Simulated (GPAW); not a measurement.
Computed results, one entry a study.

```xyz
3
Lattice="4.555 0.000 0.000 -2.277 3.945 0.000 0.000 0.000 6.977" Properties=species:S:1:pos:R:3 pbc="T T T" subject="Optical response of PbI2" method="DFT, PBE, plane-wave PAW (GPAW data sets), scalar-relativistic, RPA, optical limit (and 2 further levels or steps)" program="GPAW 26.7.0" settings_of_one_run="response mesh 8×8×5, line width 0.2 eV, local field cutoff 60 eV, cutoff 500 eV, RPA kernel" cost="3 runs, 5.6 min in all on 1 thread of Arm Neoverse V2, shared host (the runs of this entry)" notes="The mesh misses the corner K of the hexagonal zone, so gaps read from it can be too wide where band edges lie there. Excitons and phonon-assisted transitions are missing; PBE gaps are as a rule too small, which pulls the onset down and ε∞ up, while the missing spin-orbit coupling works the other way with such heavy atoms. Distinct maxima of Im ε, read by a parabola through the highest points, lie at 4.20 eV (13) and 7.77 eV (2.8) for E ∥ x." electronic_dielectric_constant_eps_infinity_mean_over_x_y_and_z_by_symmetry_where_fewer_were_run_rpa="5.69" main_peak_of_im_epsilon_first_axis="4.20 eV"
Pb    0.000    0.000    0.000
I     2.277    1.315    5.128
I     0.000    2.630    1.849
```

[Machine, clock and banner lines and Python warnings are left out of the logs.]

[Logs are printed without paths, hosts, clocks, repeated set-up lines and the standing remarks that a program may print on its own settings, such as how far it seeks lower states.]

[Hosts, paths, dates, database ids (printed as entryN), source tags and the programs' standing remarks are cut or masked in the printed files.]
